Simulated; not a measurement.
# Magnetic state of EuH2 from several starts

Does EuH2 prefer parallel or opposed moments?

Program: an electronic-structure code. Level of theory: PBEsol with U = 6 eV on Eu f; plane-wave spin-polarised DFT, collinear, default PAW files, self-consistent single point. Results are calculated unless marked as measured.

This is a report of a sequence of runs, with most program output left out.

## Step 1: The structure

The structure is hexagonal, space group P6_3/mmc (No. 194). Conventional cell: a = 4.001 Å, b = 4.001 Å, c = 5.483 Å, α = 90.00°, β = 90.00°, γ = 120.00°. Nearest to Eu lie 11 H at 2.31 to 2.74 Å. Nearest to H lie 5 Eu at 2.31 to 2.74 Å and 6 H at 2.69 Å. H has 8 H at 2.69 to 2.74 Å and 6 Eu at 2.69 Å nearest. Farther neighbours are not listed.

Structure file:

```cif
data_structure
_symmetry_space_group_name_H-M 'P 1'
_symmetry_Int_Tables_number 1
_cell_length_a 4.0006
_cell_length_b 4.0006
_cell_length_c 5.4827
_cell_angle_alpha 90.000
_cell_angle_beta 90.000
_cell_angle_gamma 120.000
_cell_volume 75.99
loop_
_atom_site_label
_atom_site_type_symbol
_atom_site_fract_x
_atom_site_fract_y
_atom_site_fract_z
_atom_site_occupancy
Eu1 Eu 0.33333 0.66667 0.25000 1
Eu2 Eu 0.66667 0.33333 0.75000 1
H3 H 0.66667 0.33333 0.25000 1
H4 H 0.33333 0.66667 0.75000 1
H5 H 0.00000 0.00000 0.00000 1
H6 H 0.00000 0.00000 0.50000 1
```

## Step 2: Run 1 (ferro ++)

The first start has every moment pointing the same way.

File input.yaml:

```yaml
crystal:
  lattice:
    - [4.0006060702, 0.0, 0.0]
    - [-2.0003030351, 3.4646264873, 0.0]
    - [0.0, 0.0, 5.48267556]
  atoms:
    - { symbol: Eu, position: [0.33333333, 0.66666667, 0.25], spin: 7.0 }
    - { symbol: Eu, position: [0.66666667, 0.33333333, 0.75], spin: 7.0 }
    - { symbol: H, position: [0.66666667, 0.33333333, 0.25] }
    - { symbol: H, position: [0.33333333, 0.66666667, 0.75] }
    - { symbol: H, position: [0.0, 0.0, 0.0] }
    - { symbol: H, position: [0.0, 0.0, 0.5] }
magnetization:
  spin_polarized: true
kpoints:
  mp_grid: { grid: [12, 12, 8] }
hamiltonian:
  xc: pbesol
  hubbard:
    sites: [{ species: Eu, l: f, u_eff: 6.0 }]
    projectors: ortho-atomic
scf:
  occupations: { method: fermi_dirac, width: 0.1 }
checkpoint:
  write: ground.run
  compress: false
  write_wavefunctions: false
  write_every: 100000
```

Launch:

```
$ dft run input.yaml --threads 4 --pin off --max-ram 8192MiB --backend cpu --events-out ev --progress --plain --runs-dir out
```

Elapsed: 24 s, on 4 threads of Arm Neoverse V1, shared host; peak memory 0.78 GiB.

Site moment by atom:

```tsv
atom	site moment (μB)
Eu1	6.62
Eu2	6.62
H3	-0.01
H4	-0.01
H5	-0.02
H6	-0.02
```

The run ends ferromagnetic, with moments up to 6.62 μB.

## Step 3: Start 2: antiferro +−

Now an order with opposed moments, at the same cutoff and smearing.

input.yaml: that of step 2 with these lines changed.

```diff
@@ -7,3 +7,3 @@
     - { symbol: Eu, position: [0.33333333, 0.66666667, 0.25], spin: 7.0 }
-    - { symbol: Eu, position: [0.66666667, 0.33333333, 0.75], spin: 7.0 }
+    - { symbol: Eu, position: [0.66666667, 0.33333333, 0.75], spin: -7.0 }
     - { symbol: H, position: [0.66666667, 0.33333333, 0.25] }
@@ -28 +28,6 @@
   write_every: 100000
+output:
+  write_density: true
+  write_potential: true
+  elf: true
+  volumetric_format: npy
```

Elapsed: 35 s, on 4 threads; peak memory 0.85 GiB; 2.3 min of CPU time.

Site moment by atom:

```tsv
atom	site moment (μB)
Eu1	6.62
Eu2	-6.62
H3	0.01
H4	-0.01
H5	0.00
H6	0.00
```

The run ends antiferromagnetic, with moments up to 6.62 μB, 7.81 meV an atom above the first run in free energy.

Spin density in the ac plane at fractional y = 0.333, with atoms of Eu and H within 0.2 Å of it.

Ten even steps from '0' (-15 e/Å³) to '9' (0 e/Å³), each cell a mean:
```
99999999999999
99999999999999
99999999878999
99999999635899
99999998402799
99999999645899
99999999988999
99999999999999
99999999999999
99999999999999
99999999999999
99999999999999
99999999999999
99999999999999
99999999999999
99999999999999
99999999999999
99999999999999
99999999999999
```
Columns run along a (4.0 Å), rows up along c (5.5 Å). Atoms in or near the plane, at fractional coordinates: Eu at (0.67, 0.75), H at (0.67, 0.25).

Valence density in the ac plane at fractional y = 0.333, with atoms of Eu and H within 0.2 Å of it. It is the smooth field of the valence electrons, not physical close to the nuclei.

Ten steps, logarithmic in the rise over the least value, from '0' (0 e/Å³) to '9' (14 e/Å³), each cell a mean:
```
00000001222200
00000013454420
00000135777642
00000146898752
00000247999853
00000146898752
00000135677531
00000013454320
00000001222100
00000000000000
00000000000000
00110000111100
01111001233210
11221112354210
11221012344210
01111001232110
00100000111100
00000000000000
00000000000000
```
Columns run along a (4.0 Å), rows up along c (5.5 Å). Atoms in or near the plane, at fractional coordinates: Eu at (0.67, 0.75), H at (0.67, 0.25).

ELF in the ac plane at fractional y = 0.333, with atoms of Eu and H within 0.2 Å of it. It is the smooth field of the valence electrons, not physical close to the nuclei.

Ten even steps from '_' (0.42 × 1e-1) to '@' (9.97 × 1e-1), each cell a mean:
```
__......______..------::____
____....____::==**##**++::__
____..____..==##########++::
____..____..**##++::==##**--
____..____::**##--__::**##==
____..____..**##++--++##**--
____..______==**########++..
____....____..==******++::__
__......______..::::::..____
__......____________________
______________..------::____
____________..++%%@@%%##::__
__......____::##@@@@@@@@--__
__::--::..__--%%@@@@@@@@==__
__::::::..__--%%@@@@@@@@==__
__......____::##@@@@@@@@--__
____________..==%%%%%%**::__
______________..::::::..____
__......____________________
```
Columns run along a (4.0 Å), rows up along c (5.5 Å). Atoms in or near the plane, at fractional coordinates: Eu at (0.67, 0.75), H at (0.67, 0.25).

## Step 4: Start 3: antiferro q=(0,0,1/2) +−+−

Wavevectors q are in fractions of the reciprocal vectors of the first cell as typed.

This order needs a doubled cell of 12 atoms.

input.yaml, the sections that differ from step 3:

```yaml
crystal:
  lattice:
    - [4.0006060702, 0.0, 0.0]
    - [-2.0003030351, 3.4646264873, 0.0]
    - [0.0, 0.0, 10.96535112]
  atoms:
    - { symbol: Eu, position: [0.33333333, 0.66666667, 0.125], spin: 7.0 }
    - { symbol: Eu, position: [0.33333333, 0.66666667, 0.625], spin: -7.0 }
    - { symbol: Eu, position: [0.66666667, 0.33333333, 0.375], spin: 7.0 }
    - { symbol: Eu, position: [0.66666667, 0.33333333, 0.875], spin: -7.0 }
    - { symbol: H, position: [0.66666667, 0.33333333, 0.125] }
    - { symbol: H, position: [0.66666667, 0.33333333, 0.625] }
    - { symbol: H, position: [0.33333333, 0.66666667, 0.375] }
    - { symbol: H, position: [0.33333333, 0.66666667, 0.875] }
    - { symbol: H, position: [0.0, 0.0, 0.0] }
    - { symbol: H, position: [0.0, 0.0, 0.5] }
    - { symbol: H, position: [0.0, 0.0, 0.25] }
    - { symbol: H, position: [0.0, 0.0, 0.75] }
kpoints:
  mp_grid: { grid: [12, 12, 4] }
# magnetization, hamiltonian, scf, checkpoint: as in step 3
# output: removed
```

Wall time 97 s (4 threads); peak memory 1.5 GiB.

Site moment by atom:

```tsv
atom	site moment (μB)
Eu1	6.62
Eu2	-6.62
Eu3	6.62
Eu4	-6.62
H5	0.00
H6	0.00
H7	0.00
H8	0.00
H9	0.00
H10	0.00
H11	-0.01
H12	0.01
```

The run ends antiferromagnetic, with moments up to 6.62 μB, 4.15 meV an atom above the first run in free energy.

## Step 5: Run 4 (antiferro q=(0,1/2,0) +−−+)

A self-consistent run from these starting moments shows which magnetic state they lead to.

The cell is doubled to 12 atoms to hold this order.

This run holds the same structure in another cell (b 4.001 → 8.001 Å, c 10.965 → 5.483 Å).

input.yaml, the sections that differ from step 4:

```yaml
crystal:
  lattice:
    - [4.0006060702, 0.0, 0.0]
    - [-4.0006060702, 6.9292529746, 0.0]
    - [0.0, 0.0, 5.48267556]
  atoms:
    - { symbol: Eu, position: [0.33333333, 0.333333335, 0.25], spin: 7.0 }
    - { symbol: Eu, position: [0.33333333, 0.833333335, 0.25], spin: -7.0 }
    - { symbol: Eu, position: [0.66666667, 0.166666665, 0.75], spin: -7.0 }
    - { symbol: Eu, position: [0.66666667, 0.666666665, 0.75], spin: 7.0 }
    - { symbol: H, position: [0.66666667, 0.166666665, 0.25] }
    - { symbol: H, position: [0.66666667, 0.666666665, 0.25] }
    - { symbol: H, position: [0.33333333, 0.333333335, 0.75] }
    - { symbol: H, position: [0.33333333, 0.833333335, 0.75] }
    - { symbol: H, position: [0.0, 0.0, 0.0] }
    - { symbol: H, position: [0.0, 0.5, 0.0] }
    - { symbol: H, position: [0.0, 0.0, 0.5] }
    - { symbol: H, position: [0.0, 0.5, 0.5] }
kpoints:
  mp_grid: { grid: [12, 6, 8] }
# magnetization, hamiltonian, scf, checkpoint: as in step 4
```

The job ended after 2.9 min (4 threads; peak memory 2.3 GiB).

The run ends antiferromagnetic, with moments up to 6.63 μB, 5.39 meV an atom above the first run in free energy.

## Step 6: Run 5 (antiferro q=(0,1/2,1/2) +−+−)

This order needs a doubled cell of 12 atoms.

This run holds the same structure in another cell (c 5.483 → 6.787 Å, α 90.0 → 53.9°, β 90.0 → 107.1°).

input.yaml, the sections that differ from step 5:

```yaml
crystal:
  lattice:
    - [4.0006060702, 0.0, 0.0]
    - [-4.0006060702, 6.9292529746, 0.0]
    - [-2.0003030351, 3.4646264873, 5.48267556]
  atoms:
    - { symbol: Eu, position: [0.33333333, 0.208333335, 0.25], spin: 7.0 }
    - { symbol: Eu, position: [0.33333333, 0.708333335, 0.25], spin: -7.0 }
    - { symbol: Eu, position: [0.66666667, 0.791666665, 0.75], spin: 7.0 }
    - { symbol: Eu, position: [0.66666667, 0.291666665, 0.75], spin: -7.0 }
    - { symbol: H, position: [0.66666667, 0.041666665, 0.25] }
    - { symbol: H, position: [0.66666667, 0.541666665, 0.25] }
    - { symbol: H, position: [0.33333333, 0.958333335, 0.75] }
    - { symbol: H, position: [0.33333333, 0.458333335, 0.75] }
    - { symbol: H, position: [0.0, 0.0, 0.0] }
    - { symbol: H, position: [0.0, 0.5, 0.0] }
    - { symbol: H, position: [0.0, 0.75, 0.5] }
    - { symbol: H, position: [0.0, 0.25, 0.5] }
kpoints:
  mp_grid: { grid: [12, 6, 12] }
# magnetization, hamiltonian, scf, checkpoint: as in step 5
```

It took 5.1 min on 4 threads; peak memory 3.9 GiB.

The run ends antiferromagnetic, with moments up to 6.63 μB, 4.86 meV an atom above the first run in free energy.

## Step 7: Start 6: antiferro q=(0,1/2,0) +−+−

This order needs a doubled cell of 12 atoms.

input.yaml, the sections that differ from step 6:

```yaml
crystal:
  lattice:
    - [4.0006060702, 0.0, 0.0]
    - [-4.0006060702, 6.9292529746, 0.0]
    - [0.0, 0.0, 5.48267556]
  atoms:
    - { symbol: Eu, position: [0.33333333, 0.333333335, 0.25], spin: 7.0 }
    - { symbol: Eu, position: [0.33333333, 0.833333335, 0.25], spin: -7.0 }
    - { symbol: Eu, position: [0.66666667, 0.166666665, 0.75], spin: 7.0 }
    - { symbol: Eu, position: [0.66666667, 0.666666665, 0.75], spin: -7.0 }
    - { symbol: H, position: [0.66666667, 0.166666665, 0.25] }
    - { symbol: H, position: [0.66666667, 0.666666665, 0.25] }
    - { symbol: H, position: [0.33333333, 0.333333335, 0.75] }
    - { symbol: H, position: [0.33333333, 0.833333335, 0.75] }
    - { symbol: H, position: [0.0, 0.0, 0.0] }
    - { symbol: H, position: [0.0, 0.5, 0.0] }
    - { symbol: H, position: [0.0, 0.0, 0.5] }
    - { symbol: H, position: [0.0, 0.5, 0.5] }
kpoints:
  mp_grid: { grid: [12, 6, 8] }
# magnetization, hamiltonian, scf, checkpoint: as in step 6
```

Wall time 2.7 min (4 threads); peak memory 2.3 GiB.

The run ends antiferromagnetic, with moments up to 6.63 μB, 3.11 meV an atom above the first run in free energy.

## Step 8: The states side by side

Lowest of the starts tried; no proof of the ground state. Ranking, by row:

```tsv
typed order	final state	order kept	energy over the lowest (meV an atom)	energy (meV a magnetic atom)	largest moment (μB)	net moment (μB a cell)	atoms
ferro ++	ferromagnetic	yes	0	0	6.624	14	6
antiferro q=(0,1/2,0) +-+-	antiferromagnetic	yes	3.106	9.317	6.629	0	12
antiferro q=(0,0,1/2) +-+-	antiferromagnetic	yes	4.153	12.46	6.624	0	12
antiferro q=(0,1/2,1/2) +-+-	antiferromagnetic	yes	4.858	14.57	6.627	0	12
antiferro q=(0,1/2,0) +--+	antiferromagnetic	yes	5.389	16.17	6.626	0	12
antiferro +-	antiferromagnetic	yes	7.813	23.44	6.623	0	6
```

## Step 9: Against a Heisenberg model

Couplings from a run on the lowest state (constrained moments), for some of the shells:

```tsv
pair	distance (Å)	mean J (meV)	range within the shell (meV)
Eu–Eu	3.58	1.76	0
Eu–Eu	4.00	0.130	0
Eu–Eu	5.37	0.0322	0
Eu–Eu	5.48	0.373	0
Eu–Eu	6.70	0.0425	0
Eu–Eu	6.79	-0.0426	0
Eu–Eu	6.93	0.0360	0
Eu–Eu	8.00	0.0160	0
```

With E = −Σ J e·e over ordered pairs, summed pair by pair out to 11.87 Å, the orders cost (meV a magnetic atom):

```tsv
typed order	self-consistent	from the couplings
ferro ++	0.0	0.0
antiferro q=(0,1/2,0) +-+-	9.3	9.0
antiferro q=(0,0,1/2) +-+-	12.5	12.4
antiferro q=(0,1/2,1/2) +-+-	14.6	14.3
antiferro q=(0,1/2,0) +--+	16.2	16.1
antiferro +-	23.4	23.3
```

## Step 10: What came out

```
lowest state found                : ferromagnetic (typed ferro ++)
largest site moment in that state : 6.62 μB
net moment a cell in that state   : 14 μB
next state                        : antiferromagnetic, 9.32 meV a magnetic atom higher
```

What this shows: Of the runs that finished, the ferromagnetic state from the start «ferro ++» lies lowest, with moments up to 6.62 μB, 9.3 meV a magnetic atom below the next, an antiferromagnetic state. The moments on Eu change by no more than 1 % between the orders, so they keep their size. The couplings rank the orders as the self-consistent runs do; the largest miss is 0.304 meV, on an order at 9.32 meV.

Caveats: The k meshes of the cells are not all equivalent, which blurs small differences. Only free energies at a smearing of 0.1 eV are compared; with states at the Fermi level the differences shift at zero width. Only the starts of this study were tried, which is no proof of the ground state: further patterns and wavevectors are not in the ranking. The cell is a computed entry of a database, at its computed volume; whether it is the phase that this substance takes at low temperature was not checked, so the results belong to this structure alone. The 4f shell is half filled, so it carries no orbital moment to first order.

[Logs and program files are shortened in this print: banners, set-up blocks, solver, clock and traceback lines can be left out without a mark of their own.]

[Logs are printed without paths, hosts, clocks, repeated set-up lines and the standing remarks that a program may print on its own settings, such as how far it seeks lower states.]

[Hosts, paths, dates, database ids (printed as entryN), source tags and the programs' standing remarks are cut or masked in the printed files.]

[Where a cell is said to come from a database of computed structures, the database is the Materials Project.]
